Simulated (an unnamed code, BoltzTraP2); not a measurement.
# Carriers in NaNiO2, part 3 of 4

Wanted: the gap, valleys, effective masses and constant-relaxation-time transport of NaNiO2.

unnamed code; DFT PBEsol+U, scalar-relativistic, plane waves, PAW.

So far, gap on the ground-state mesh (eV): step 3 (rough relaxation) 0.122; step 4 (relaxing the structure) 0.125; step 5 (tighter thresholds) 0.126.

## 6. Band mesh and path

A mesh of 14×14×6 points at fixed density shows where the extrema lie and feeds the interpolation.

Contents of input.yaml:

```yaml
crystal:
  lattice:
    - [2.6711090118, -1.4257214488, -0.0061037126]
    - [2.6711090118, 1.4257214488, -0.0061037126]
    - [-1.9741805741, 0.0, 5.2157604258]
  atoms:
    - { symbol: Na, position: [0.5, 0.5, 0.5] }
    - { symbol: Ni, position: [0.0, 0.0, 0.0], spin: 1.17 }
    - { symbol: O, position: [0.2860120509, 0.2860120509, 0.8028739741] }
    - { symbol: O, position: [0.7139879491, 0.7139879491, 0.1971260259] }
kpoints:
  mp_grid: { grid: [14, 14, 8] }
  band_path:
    path:
      - [[0.0, 0.0, 0.0], [-0.33156887, 0.33156887, 0.0]]
      - [[-0.66843113, -0.33156887, 0.0], [-0.5, -0.5, 0.0], [0.0, 0.0, 0.0], [-0.5, -0.5, 0.5], [-0.69625804, -0.30374196, 0.5]]
      - [[-0.30374196, 0.30374196, 0.5], [0.0, 0.0, 0.5], [0.0, 0.0, 0.0]]
      - [[-0.5, 0.0, 0.5], [0.0, 0.0, 0.0], [-0.5, 0.0, 0.0]]
    npoints: 8
hamiltonian:
  xc: pbesol
  hubbard: { sites: [{ species: Ni, l: d, u_eff: 6.2 }] }
scf:
  occupations: { method: gaussian, width: 0.01 }
  n_extra_bands: 10
output:
  eigenvalues: true
  populations: true
  boltztrap: { nscf_kmesh: [14, 14, 6] }
magnetization:
  spin_polarized: true
checkpoint:
  read: start.run
  write: ck
  compress: false
  write_wavefunctions: false
  write_every: 100000
```

Run with:

```bash
> dft run input.yaml --threads 2 --pin off --max-ram 5120MiB --backend cpu --events-out ev --progress --plain --runs-dir out
```

Numbers of over 12 decimals in the logs are rounded to 6 here.

The log of the run:

```text
Warning: checkpoint.read: basis.xc_grid differs: saved 2, current 1 (points along each axis for each point of the dense box; where the key is left out runs that use forces, runs that use the stress, dielectric runs by a finite field, finite-displacement phonons, runs of phonons.displacement_patterns under a GGA or a meta-GGA, phonons by method: dfpt, dielectric runs by the response, runs on support functions, runs on [...]
[...]
Crystal: 4 atoms, lattice volume = 39.692 Å³
Basis set: ecut = 420 eV, 771 PW (Γ)
Bands: 30, of which v1, the nominal top of the filled ones, is band 20 counted from 1 (19 counted from 0)
Symmetry: 4 space group operations
[...]
k-points: 429 of 1568
[...]
SCF iter   2: F=-8399.733004 eV  HF=-8399.733004 eV  |F-HF|=4.53e-10  |Δ(HF+E_count)|=   1.68e-9  Δρ=6.90e-7 (↑6.52e-7 ↓6.90e-7)  dr2=5.40e-10  dr2_m=4.13e-12  M=1.000 μB ∫|m|=1.371 μB  ethr=1.16e-12  ⟨swp⟩=4.4  Hψ=77425  notcnv=0
SCF 1 converged in 2 iterations: F = -8399.733004 eV  dr2 = 5.40e-10
[...]
NSCF: frozen V_eff on 76 k-points
[...]
SCF converged after 2 iterations
Magnetization: 1.0000 μB (20.0000 up, 19.0000 down)
Absolute magnetization: 1.3797 μB (∫|ρ↑−ρ↓|, with the PAW one-centre terms)
[...]
Per-site moments (μB) at R_I (Å): [(0.00106158, 0.956973), (1.065132, 0.788400), (-0.053625, 0.788400), (-0.053625, 0.788400)]
Free energy (F): -8399.733004 eV
[...]
Internal energy: -8399.733004 eV  (E = F + TS)
E sigma→0 (E₀):  -8399.733004 eV
Fermi energy:    9.074825 eV
[...]
--- Band table (eV; the first three rows and the last of 858) ---
  k-point 0 ↑: bands = [... 16 lower, 7.7001, 7.7447, 7.9910, 8.9411, 10.2774, 13.2617, 17.0435, 19.2616, ... 6 higher]
  k-point 1 ↑: bands = [... 16 lower, 7.5676, 7.7357, 7.9776, 8.9527, 10.2862, 13.4663, 16.9754, 19.1657, ... 6 higher]
  k-point 2 ↑: bands = [... 16 lower, 7.2461, 7.7143, 7.9493, 8.9785, 10.3071, 14.0054, 16.7284, 18.9602, ... 6 higher]
  k-point 428 ↓: bands = [... 16 lower, 6.6686, 6.6775, 7.2381, 11.7832, 11.8330, 18.0366, 18.4597, 19.7846, ... 6 higher]
Occupation matrices written to <dir>
--- Löwdin populations: 4 sites ---
  site symbol       q [e]    m [muB]
     0     Na      8.2749     0.0058
     1     Ni     16.7805     1.0911
     2      O      6.8897    -0.0514
     3      O      6.8897    -0.0514
  spilling = 0.004233 (of n_electrons = 39.000000)
```

It took 13 s on 2 threads of AMD EPYC 9R45, shared host; peak memory 1.1 GiB; 25 s of CPU time.

Numbers from this step:

- energy per atom: -2099.9333 eV

The electronic bands at the labelled points (eV, zero at the Fermi level of the run; # counts the bands kept):

```tsv
point	up #5	up #6	up #7	up #8	down #6	down #7	down #8	down #9
Γ	-1.33	-1.08	-0.13	1.20	-1.54	-1.48	-1.03	2.70
halfway	-2.35	-1.05	-0.80	0.48	-2.25	-2.12	-0.85	2.23
C	-2.73	-2.48	-0.88	0.45	-2.53	-2.23	-2.14	2.24
jump to C2	-2.73	-2.48	-0.88	0.45	-2.53	-2.23	-2.14	2.24
halfway	-2.37	-2.04	-0.56	0.61	-2.28	-2.18	-1.75	2.34
Y2	-2.28	-2.01	-0.45	1.17	-2.40	-2.19	-1.58	2.72
halfway	-1.72	-1.72	-0.80	1.18	-2.25	-1.79	-1.07	2.58
Γ	-1.33	-1.08	-0.13	1.20	-1.54	-1.48	-1.03	2.70
halfway	-1.77	-1.70	-1.12	1.15	-1.83	-1.77	-1.29	2.51
M2	-2.27	-2.24	-0.82	1.16	-2.41	-2.40	-1.84	2.71
halfway	-2.34	-2.27	-0.78	0.49	-2.33	-2.16	-2.02	2.25
D	-2.94	-2.09	-0.81	0.48	-2.72	-2.34	-1.76	2.26
jump to D2	-2.94	-2.09	-0.81	0.48	-2.72	-2.34	-1.76	2.26
halfway	-2.05	-1.39	-0.50	0.07	-2.02	-1.78	-1.09	1.89
A	-1.39	-1.16	-0.06	1.26	-1.82	-1.53	-1.17	2.80
halfway	-1.36	-1.12	-0.10	1.23	-1.76	-1.50	-1.11	2.77
Γ	-1.33	-1.08	-0.13	1.20	-1.54	-1.48	-1.03	2.70
jump to L2	-2.88	-2.12	-0.30	0.73	-2.96	-2.03	-1.69	2.40
halfway	-1.73	-1.42	-0.54	0.50	-2.04	-1.75	-1.15	2.14
Γ	-1.33	-1.08	-0.13	1.20	-1.54	-1.48	-1.03	2.70
halfway	-1.67	-1.34	-0.67	0.38	-2.17	-1.68	-1.00	1.97
V2	-3.03	-2.31	-0.40	0.60	-2.93	-2.22	-1.65	2.26
```

No band crosses the Fermi level on this path.

## 7. Search between mesh points

An extremum need not lie on a mesh point. Small steps around each candidate give slope and curvature, and a Newton step moves towards the true extremum.

input.yaml, the sections that differ from step 6:

```yaml
kpoints:
  mp_grid: { grid: [14, 14, 8] }
output:
  eigenvalues: true
  populations: true
  eigenstates:
    kpoints:
      - [0.142857143, -0.142857143, -0.5]
      - [0.181385968, -0.104328317, -0.528476134]
      - [0.122292137, -0.122292137, -0.5]
      - [0.142769101, -0.142945185, -0.424766409]
      - [0.155559481, -0.101071494, -0.520135668]
      - [0.184642792, -0.130154804, -0.520135668]
      - [0.170038882, -0.115675404, -0.466937485]
      - [0.170163392, -0.115550894, -0.57333385]
      [... 30 more points cut here ...]
# crystal, hamiltonian, scf, magnetization, checkpoint: as in step 6
```

The log of the run:

```text
[...]
Crystal: 4 atoms, lattice volume = 39.692 Å³
Basis set: ecut = 420 eV, 771 PW (Γ)
Bands: 30, of which v1, the nominal top of the filled ones, is band 20 counted from 1 (19 counted from 0)
Symmetry: 4 space group operations
[...]
k-points: 429 of 1568
[...]
SCF iter   2: F=-8399.733004 eV  HF=-8399.733004 eV  |F-HF|=4.53e-10  |Δ(HF+E_count)|=   1.68e-9  Δρ=6.90e-7 (↑6.52e-7 ↓6.90e-7)  dr2=5.40e-10  dr2_m=4.13e-12  M=1.000 μB ∫|m|=1.371 μB  ethr=1.16e-12  ⟨swp⟩=4.4  Hψ=77425  notcnv=0
SCF 1 converged in 2 iterations: F = -8399.733004 eV  dr2 = 5.40e-10
[...]
SCF converged after 2 iterations
Magnetization: 1.0000 μB (20.0000 up, 19.0000 down)
Absolute magnetization: 1.3797 μB (∫|ρ↑−ρ↓|, with the PAW one-centre terms)
[...]
Per-site moments (μB) at R_I (Å): [(0.00106158, 0.956973), (1.065132, 0.788400), (-0.053625, 0.788400), (-0.053625, 0.788400)]
Free energy (F): -8399.733004 eV
[...]
Internal energy: -8399.733004 eV  (E = F + TS)
E sigma→0 (E₀):  -8399.733004 eV
Fermi energy:    9.074825 eV
[...]
--- Band table (eV; the first three rows and the last of 858) ---
  k-point 0 ↑: bands = [... 16 lower, 7.7001, 7.7447, 7.9910, 8.9411, 10.2774, 13.2617, 17.0435, 19.2616, ... 6 higher]
  k-point 1 ↑: bands = [... 16 lower, 7.5676, 7.7357, 7.9776, 8.9527, 10.2862, 13.4663, 16.9754, 19.1657, ... 6 higher]
  k-point 2 ↑: bands = [... 16 lower, 7.2461, 7.7143, 7.9493, 8.9785, 10.3071, 14.0054, 16.7284, 18.9602, ... 6 higher]
  k-point 428 ↓: bands = [... 16 lower, 6.6686, 6.6775, 7.2381, 11.7832, 11.8330, 18.0366, 18.4597, 19.7846, ... 6 higher]
Occupation matrices written to <dir>
--- Löwdin populations: 4 sites ---
  site symbol       q [e]    m [muB]
     0     Na      8.2749     0.0058
     1     Ni     16.7805     1.0911
     2      O      6.8897    -0.0514
     3      O      6.8897    -0.0514
  spilling = 0.004233 (of n_electrons = 39.000000)
```

It took 7.2 s on 2 threads; peak memory 1.1 GiB; 14 s of CPU time.

The cell carries a net spin moment of 1.00 μB and an absolute one of 1.38 μB.

## 8. Locating the extrema

input.yaml, the sections that differ from step 7:

```yaml
output:
  eigenvalues: true
  populations: true
  eigenstates:
    kpoints:
      - [0.144960481, -0.144960481, -0.5]
      - [0.157803423, -0.132117539, -0.509492045]
      - [0.138105479, -0.138105479, -0.5]
      - [0.144931134, -0.144989828, -0.474922136]
      - [0.149194594, -0.131031931, -0.506711889]
      - [0.158889031, -0.140726368, -0.506711889]
      - [0.154021061, -0.135899902, -0.488979162]
      - [0.154062564, -0.135858398, -0.524444617]
      [... 30 more points cut here ...]
# crystal, kpoints, hamiltonian, scf, magnetization, checkpoint: as in step 7
```

The log of the run:

```text
[...]
Crystal: 4 atoms, lattice volume = 39.692 Å³
Basis set: ecut = 420 eV, 771 PW (Γ)
Bands: 30, of which v1, the nominal top of the filled ones, is band 20 counted from 1 (19 counted from 0)
Symmetry: 4 space group operations
[...]
k-points: 429 of 1568
[...]
k-point 428 ↓: bands = [... 16 lower, 6.6686, 6.6775, 7.2381, 11.7832, 11.8330, 18.0366, 18.4597, 19.7846, ... 6 higher]
Occupation matrices written to <dir>
--- Löwdin populations: 4 sites ---
  site symbol       q [e]    m [muB]
     0     Na      8.2749     0.0058
     1     Ni     16.7805     1.0911
     2      O      6.8897    -0.0514
     3      O      6.8897    -0.0514
  spilling = 0.004233 (of n_electrons = 39.000000)
[key lines of the parts left out:]
SCF converged after 2 iterations
Magnetization: 1.0000 μB (20.0000 up, 19.0000 down)
Free energy (F): -8399.733004 eV
Fermi energy:    9.074825 eV
```

Elapsed: 7.2 s, on 2 threads; peak memory 1.1 GiB.

The cell carries a net spin moment of 1.00 μB and an absolute one of 1.38 μB.

## 9. Curvature at the band edges

The curvature is taken from levels at small steps around each extremum, in 13 directions and at two step lengths.

input.yaml, the sections that differ from step 8:

```yaml
output:
  eigenvalues: true
  populations: true
  eigenstates:
    kpoints:
      - [0.144297977, -0.144297977, -0.5]
      - [0.147698938, -0.140897015, -0.502513605]
      - [0.142482692, -0.142482692, -0.5]
      - [0.144290205, -0.144305748, -0.493359088]
      - [0.145419219, -0.140609533, -0.501777387]
      - [0.14798642, -0.143176734, -0.501777387]
      - [0.146697324, -0.141898629, -0.497081553]
      - [0.146708315, -0.141887638, -0.506473221]
      [... 204 more points cut here ...]
# crystal, kpoints, hamiltonian, scf, magnetization, checkpoint: as in step 8
```

The log of the run:

```text
[...]
Crystal: 4 atoms, lattice volume = 39.692 Å³
Basis set: ecut = 420 eV, 771 PW (Γ)
Bands: 30, of which v1, the nominal top of the filled ones, is band 20 counted from 1 (19 counted from 0)
Symmetry: 4 space group operations
[...]
k-points: 429 of 1568
[...]
SCF iter   2: F=-8399.733004 eV  HF=-8399.733004 eV  |F-HF|=4.53e-10  |Δ(HF+E_count)|=   1.68e-9  Δρ=6.90e-7 (↑6.52e-7 ↓6.90e-7)  dr2=5.40e-10  dr2_m=4.13e-12  M=1.000 μB ∫|m|=1.371 μB  ethr=1.16e-12  ⟨swp⟩=4.4  Hψ=77425  notcnv=0
SCF 1 converged in 2 iterations: F = -8399.733004 eV  dr2 = 5.40e-10
[...]
SCF converged after 2 iterations
Magnetization: 1.0000 μB (20.0000 up, 19.0000 down)
Absolute magnetization: 1.3797 μB (∫|ρ↑−ρ↓|, with the PAW one-centre terms)
[...]
Per-site moments (μB) at R_I (Å): [(0.00106158, 0.956973), (1.065132, 0.788400), (-0.053625, 0.788400), (-0.053625, 0.788400)]
Free energy (F): -8399.733004 eV
[...]
Internal energy: -8399.733004 eV  (E = F + TS)
E sigma→0 (E₀):  -8399.733004 eV
Fermi energy:    9.074825 eV
[...]
--- Band table (eV; the first three rows and the last of 858) ---
  k-point 0 ↑: bands = [... 16 lower, 7.7001, 7.7447, 7.9910, 8.9411, 10.2774, 13.2617, 17.0435, 19.2616, ... 6 higher]
  k-point 1 ↑: bands = [... 16 lower, 7.5676, 7.7357, 7.9776, 8.9527, 10.2862, 13.4663, 16.9754, 19.1657, ... 6 higher]
  k-point 2 ↑: bands = [... 16 lower, 7.2461, 7.7143, 7.9493, 8.9785, 10.3071, 14.0054, 16.7284, 18.9602, ... 6 higher]
  k-point 428 ↓: bands = [... 16 lower, 6.6686, 6.6775, 7.2381, 11.7832, 11.8330, 18.0366, 18.4597, 19.7846, ... 6 higher]
Occupation matrices written to <dir>
--- Löwdin populations: 4 sites ---
  site symbol       q [e]    m [muB]
     0     Na      8.2749     0.0058
     1     Ni     16.7805     1.0911
     2      O      6.8897    -0.0514
     3      O      6.8897    -0.0514
  spilling = 0.004233 (of n_electrons = 39.000000)
```

Run time: 9.2 s. Hardware: 2 threads; peak memory 1.1 GiB.

Numbers from this step:

* gap: 0.1263 eV
* least direct gap at the extrema: 0.5365 eV

Principal masses from central differences at 0.008 and 0.03 1/Å; none where several bands meet, where no mass tensor could be fitted or where the gap at the point is too small for a parabola. Band extrema:

```tsv
band	point	k1	k2	k3	valleys in the zone	degeneracy	E - E_VBM (eV)	direct gap there (eV)	m1 (m_e)	m2 (m_e)	m3 (m_e)	DOS mass of one valley (m_e)	conductivity mass (m_e)	non-parabolicity (1/eV)
conduction	(0.14,-0.14,-0.5)	0.1443	-0.1443	-0.5	2	1	0.1263	0.5365	0.546	0.727	1.6	0.86	0.783	-
conduction	(0.13,0.39,0.04)	0.1313	0.3914	0.0369	4	1	0.233	0.79	0.6	1.46	1.74	1.15	1.03	-
valence	A	0	0	-0.5	1	1	0	1.324	0.546	3.19	8.87	2.49	1.33	-
valence	L_2	0	-0.5	-0.5	2	1	-0.2357	1.03	1.11	2.68	27.6	4.34	2.28	-
```

Cartesian directions of the cell. Directional masses, by row:

```tsv
band	point	branch from the edge	offset from the edge (eV)	m along 100 (m_e)	m along 010 (m_e)	m along 001 (m_e)	m along 110 (m_e)	m along 101 (m_e)	m along 011 (m_e)	m along 111 (m_e)
conduction	(0.14,-0.14,-0.5)	1	0	0.543	0.723	1.6	0.626	0.805	0.999	0.782
conduction	(0.13,0.39,0.04)	1	0	1.55	0.621	1.5	1.12	1.42	0.905	1.21
valence	A	1	0	0.546	3.18	8.81	0.933	1.06	4.68	1.37
valence	L_2	1	0	1.58	1.93	6.28	3.54	2.62	1.81	2.66
```

The refined gap is 0.126 eV, within a few meV of the value on the ground-state mesh.

(Part 3 of 4 ends here.)

[Launcher and loader lines and one remark on files are left out of these logs.]

[Logs are printed without paths, hosts, clocks, repeated set-up lines and the standing remarks that a program may print on its own settings, such as how far it seeks lower states.]

[Hosts, paths, dates, database ids (printed as entryN), source tags and the programs' standing remarks are cut or masked in the printed files.]
